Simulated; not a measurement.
# Calculated records

### λ, α²F and ρ(T) of ZrB2 (P6/mmm)

The structure is hexagonal, space group P6/mmm (No. 191). The conventional cell has a = 3.172 Å, b = 3.172 Å, c = 3.542 Å, α = 90.00°, β = 90.00°, γ = 120.00°. Zr has 12 B at 2.55 Å nearest. Nearest to B lie 3 B at 1.83 Å and 6 Zr at 2.55 Å. Farther neighbours are not listed.

```
method                                          : DFT PBE, scalar-relativistic, plane waves, PAW
program                                         : unnamed code
settings of one run                             : cutoff 420 eV, 9×9×9 k-mesh, Methfessel-Paxton occupations, smearing width 0.2 eV, 18×18×12 scattering mesh, 3×3×3 q-mesh
cost                                            : 9 runs, 8.8 min in all on 4 threads of Arm Neoverse V2, shared host (the runs of this entry)
notes                                           : The program’s warnings: phonon interpolation lacks quadrupole term. The resistivity is not converged: the component that moves most changes by 78 % between the two finest meshes at 300 K. In the run quoted no mode is imaginary at the wavevectors of the 3×3×3 mesh; wavevectors off that mesh are interpolated. Only scattering by harmonic phonons counts; impurities, grain boundaries and thermal expansion are left out.
run                                             : PBE, q 3×3×3, k 9×9×9, scattering 18×18×12
coupling constant λ                             : 0.105
log mean phonon energy ħω_log                   : 44.1 meV
states at the Fermi level                       : 0.126 states/eV/spin/cell
resistivity at 300 K                            : 4.60, 4.60, 6.31 μΩ cm (xx, yy, zz)
Drude plasma energy                             : 4.35, 4.35, 3.97 eV (xx, yy, zz)
resistivity times mean free path                : 24.4, 24.4, 28.1 × 10⁻¹⁶ Ω m² (xx, yy, zz)
Hall coefficient at 300 K                       : -243, -243, -146 (field along x, y, z) × 10⁻¹¹ m³/C
change between its two finest scattering meshes : λ 15 %, resistivity at 300 K 78 %
time of that run                                : 4.9 min
```

On the last rung that gave a resistivity at the base settings (q 3×3×3, k 9×9×9, scattering 18×18×12), ZrB2 (P6/mmm) has λ = 0.10 and a phonon-limited resistivity of 5.17 μΩ cm at 300 K.

[Logs are printed without paths, hosts, clocks, repeated set-up lines and the standing remarks that a program may print on its own settings, such as how far it seeks lower states.]

[Hosts, paths, dates, database ids (printed as entryN), source tags and the programs' standing remarks are cut or masked in the printed files.]
